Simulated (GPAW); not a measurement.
# GeBi3: what the settings do to the optical spectrum

Settings are changed, step by step, from a base run on GeBi3.

Program: GPAW 26.7.0. Level of theory: DFT, PBE, plane-wave PAW (GPAW data sets), scalar-relativistic, RPA, optical limit. Results are calculated unless marked as measured.

This is a report of a sequence of runs, with most program output left out.

**1. The structure**

The structure is cubic, space group Fm-3m (No. 225). The conventional cell has a = 7.734 Å, b = 7.734 Å, c = 7.734 Å, α = 90.00°, β = 90.00°, γ = 90.00°. Bi has 8 Bi at 3.35 Å nearest. Bi has 4 Ge at 3.35 Å and 4 Bi at 3.35 Å nearest. Ge has 8 Bi at 3.35 Å nearest. Farther neighbours are not listed.

**2. Ground state**

First the ground state: is it a metal or has it a gap?

This step: DFT, PBE, plane-wave PAW (GPAW data sets), scalar-relativistic, ground state (GPAW 26.7.0).

gs.py reads:

```python
from ase import Atoms
from ase.dft.bandgap import bandgap
from gpaw import GPAW, PW, FermiDirac

atoms = Atoms(['Bi', 'Bi', 'Bi', 'Ge'],
              cell=[[0.00000000, 3.86682100, 3.86682100],
                    [3.86682100, 0.00000000, 3.86682100],
                    [3.86682100, 3.86682100, 0.00000000]],
              scaled_positions=[[0.50000000, 0.50000000, 0.50000000],
                                [0.75000000, 0.75000000, 0.75000000],
                                [0.25000000, 0.25000000, 0.25000000],
                                [0.00000000, 0.00000000, 0.00000000]],
              pbc=[True, True, True])
atoms.calc = GPAW(mode=PW(450), xc='PBE', kpts={'size': (5, 5, 5), 'gamma': True},
                  occupations=FermiDirac(0.05), maxiter=150, txt='gs.txt')
print('energy (eV)', atoms.get_potential_energy())
print('Fermi level (eV)', atoms.calc.get_fermi_level())
print('valence electrons', atoms.calc.get_number_of_electrons())
print('gap (eV)', bandgap(atoms.calc, output=None)[0])
print('direct gap (eV)', bandgap(atoms.calc, direct=True, output=None)[0])
atoms.calc.write('gs.gpw')
```

The run is started by

```sh
$ OMP_NUM_THREADS=1 python gs.py
```

Wall time 15 s (1 thread of Arm Neoverse V2, shared host); peak memory 0.17 GiB.

This step gave:

- energy: -17.63 eV
- Fermi energy: 7.688 eV
- electrons: 49

There are states at the Fermi level within the smearing, so the occupations stay smeared and the carriers get a Drude term.

**3. Bands for the response**

At the fixed density, many empty bands are solved on the mesh of the response, since the spectrum sums over them.

This step: DFT, PBE, plane-wave PAW (GPAW data sets), scalar-relativistic, bands at fixed density (GPAW 26.7.0).

nscf.py reads:

```python
from ase.dft.bandgap import bandgap
from gpaw import GPAW, FermiDirac

calc = GPAW('gs.gpw').fixed_density(kpts={'size': (8, 8, 8), 'gamma': True}, nbands=47, convergence={'bands': 41},
                                    occupations=FermiDirac(0.05), txt='nscf.txt')
print('gap (eV)', bandgap(calc, output=None)[0])
print('direct gap (eV)', bandgap(calc, direct=True, output=None)[0])
calc.write('full.gpw', mode='all')
```

The run is started by

```sh
$ OMP_NUM_THREADS=1 python nscf.py
```

Run time: 61 s. Hardware: 1 thread; peak memory 0.24 GiB.

**4. Dielectric function, RPA**

Local fields let the induced charge screen the field inside the cell, which as a rule lowers ε, most along directions where the density is uneven.

This step: DFT, PBE, plane-wave PAW (GPAW data sets), scalar-relativistic, RPA, optical limit (GPAW 26.7.0).

df.py reads:

```python
from gpaw.response.df import DielectricFunction

df = DielectricFunction('full.gpw', frequencies={'type': 'nonlinear', 'domega0': 0.03, 'omega2': 8},
                        ecut=50,
                        eta=0.1,
                        nbands=41,
                        rate=0.05,
                        txt='df.txt')
for direction in ['x']:
    df.get_dielectric_function(xc='RPA', direction=direction, filename=f'df_{direction}.csv')
```

The run is started by

```sh
$ OMP_NUM_THREADS=1 python df.py
```

Elapsed: 17 s, on 1 thread; peak memory 0.43 GiB.

Sum at mesh points, not converged in k. Im ε, E ∥ x against photon energy; read off at these points:

photon energy (eV), Im ε, E ∥ x and a bar:
```
     0.50        230 ##############################
     0.75        102 #############
     1.00         60 ########
     1.25         40 #####
     1.50         20 ###
     1.75         22 ###
     2.00         20 ###
     2.25         15 ##
     2.50         14 ##
     2.75         17 ##
     3.00         10 #
     3.25         13 ##
     3.50          9 #
     3.75          4 
     4.00          2 
     4.25          3 
     4.50          4 
     4.75          5 #
     5.00          5 #
     5.25          4 
     5.50          4 
     5.75          4 
     6.00          2 
     6.25          1 
     6.50          1 
     6.75          2 
     7.00          2 
     7.25          2 
     7.50          1 
     7.75          1 
     8.00          1 
     8.25          1 
     8.50          1 
     8.75          1 
     9.00          1 
     9.25          1 
     9.50          1 
     9.75          1
```

**5. ALDA kernel**

ALDA on top of RPA lets exchange and correlation respond too.

This step: DFT, PBE, plane-wave PAW (GPAW data sets), scalar-relativistic, linear-response TDDFT with the ALDA kernel, optical limit (GPAW 26.7.0).

df.py, as its differences from that of step 4:

```diff
@@ -9,2 +9,2 @@
 for direction in ['x']:
-    df.get_dielectric_function(xc='RPA', direction=direction, filename=f'df_{direction}.csv')
+    df.get_dielectric_function(xc='ALDA', direction=direction, filename=f'df_{direction}.csv')
```

The run is started by

```sh
$ OMP_NUM_THREADS=1 python df.py
```

Run time: 23 s. Hardware: 1 thread; peak memory 1.2 GiB.

The runs together. Im ε against photon energy; read off at these points:

```tsv
photon energy (eV)	base run	ALDA kernel
0.5	230	230
1.0	59.8	59.8
1.5	20.3	20.4
2.0	20.4	20.6
2.5	14.4	14.7
3.0	9.90	10.1
3.5	9.39	9.32
4.0	2.19	2.23
4.5	4.33	4.54
5.0	5.11	5.33
5.5	3.88	4.10
6.0	2.49	2.47
6.5	1.04	1.08
7.0	1.70	1.75
7.5	0.983	0.987
8.0	0.891	0.914
8.5	0.870	0.934
9.0	0.765	0.775
9.5	0.622	0.651
```

**6. Local-field cutoff, 15 eV**

The size of the dielectric matrix is changed.

This step: DFT, PBE, plane-wave PAW (GPAW data sets), scalar-relativistic, RPA, optical limit (GPAW 26.7.0).

df.py reads:

```python
from gpaw.response.df import DielectricFunction

df = DielectricFunction('full.gpw', frequencies={'type': 'nonlinear', 'domega0': 0.03, 'omega2': 8},
                        ecut=15,
                        eta=0.1,
                        nbands=41,
                        rate=0.05,
                        txt='df.txt')
for direction in ['x']:
    df.get_dielectric_function(xc='RPA', direction=direction, filename=f'df_{direction}.csv')
```

The run is started by

```sh
$ OMP_NUM_THREADS=1 python df.py
```

It took 15 s on 1 thread; peak memory 0.27 GiB.

The local-field cutoff is low, so local fields may not be converged.

The runs together. Im ε against photon energy; read off at these points:

```tsv
photon energy (eV)	base run	local-field cutoff, 15 eV
0.5	230	230
1.0	59.8	59.6
1.5	20.3	20.8
2.0	20.4	21.0
2.5	14.4	15.7
3.0	9.90	10.8
3.5	9.39	9.12
4.0	2.19	2.31
4.5	4.33	5.11
5.0	5.11	5.57
5.5	3.88	4.27
6.0	2.49	2.43
6.5	1.04	1.13
7.0	1.70	1.82
7.5	0.983	1.02
8.0	0.891	0.979
8.5	0.870	1.05
9.0	0.765	0.866
9.5	0.622	0.742
```

**7. What came out**

What this shows: The carriers' damping of 0.05 eV is typed, not computed; it shapes the response at the lowest energies. Spin-orbit coupling is left out although heavy atoms are present. The curves end at 10 eV, about where the summed bands run out. GPAW's carrier term has the form −ωp²/(ω + i·rate)², which damps like twice the rate and fails at low energy, so the curves leave the lowest energies out. In the base run the sum runs over mesh points 0.18 Å⁻¹ apart with no interpolation, so peaks are partly noise of the mesh, and the Drude plasma energy, a sum over the Fermi surface, isn't converged.

[Machine, clock and banner lines and Python warnings are left out of the logs.]

[Logs are printed without paths, hosts, clocks, repeated set-up lines and the standing remarks that a program may print on its own settings, such as how far it seeks lower states.]

[Hosts, paths, dates, database ids (printed as entryN), source tags and the programs' standing remarks are cut or masked in the printed files.]
